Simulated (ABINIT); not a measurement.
An input for ABINIT 10.8.3 (K2PtC2 (P-3m1)):

```
acell 3*1.0 Angstrom
rprim 
  5.138339320813 -0.000000000003 0.000000000000
  -2.569169660404 4.449932385090 0.000000000000
  0.000000000000 0.000000000000 5.194543300000
ntypat 3
znucl 19 78 6
natom 5
typat 1 1 2 3 3
xred 
  0.333333333333 0.666666666667 0.778237730000
  0.666666666667 0.333333333333 0.221762270000
  0.000000000000 0.000000000000 0.500000000000
  0.000000000000 0.000000000000 0.877886530000
  0.000000000000 0.000000000000 0.122113470000
pp_dirpath "pseudos"
pseudos "K.upf, Pt.upf, C.upf"
ecut 37
ngkpt 3 3 2
nshiftk 1
shiftk 0 0 0
kptopt 1
chksymbreak 0
istwfk *1
occopt 1
irdwfk 1
optdriver 3
nband 61
ecuteps 3.2
inclvkb 2
awtr 1
symchi 1
indata_prefix "in"
outdata_prefix "out"
tmpdata_prefix "tmp"
```

```sh
OMP_NUM_THREADS=1 mpirun -n 4 abinit run.abi > log
```

Q: Estimate wall time and host memory on 4 MPI ranks of Arm Neoverse V1, shared host.

It took 21 s; on shared hardware allow 10 s to 42 s. Peak host memory was 1.1 GiB.

[Paths, hosts, dates, memory and timing lines, banners, echoed tables and standing remarks are left out of the program output.]

[Logs are printed without paths, hosts, clocks, repeated set-up lines and the standing remarks that a program may print on its own settings, such as how far it seeks lower states.]

[Runs of the session that timed out or met a known fault of the program may be left out.]

[Hosts, paths, dates, database ids (printed as entryN), source tags and the programs' standing remarks are cut or masked in the printed files.]

[G0W0 gaps are taken among the corrected bands and points alone; a level outside them can change the order at an edge.]

[Where the unnamed code stands beside ABINIT at settings called matched, ABINIT's density can come from a denser mesh and the files from another edition; pairs whose starting gaps differed by over 0.03 eV were left out, so agreement reads better than it is.]
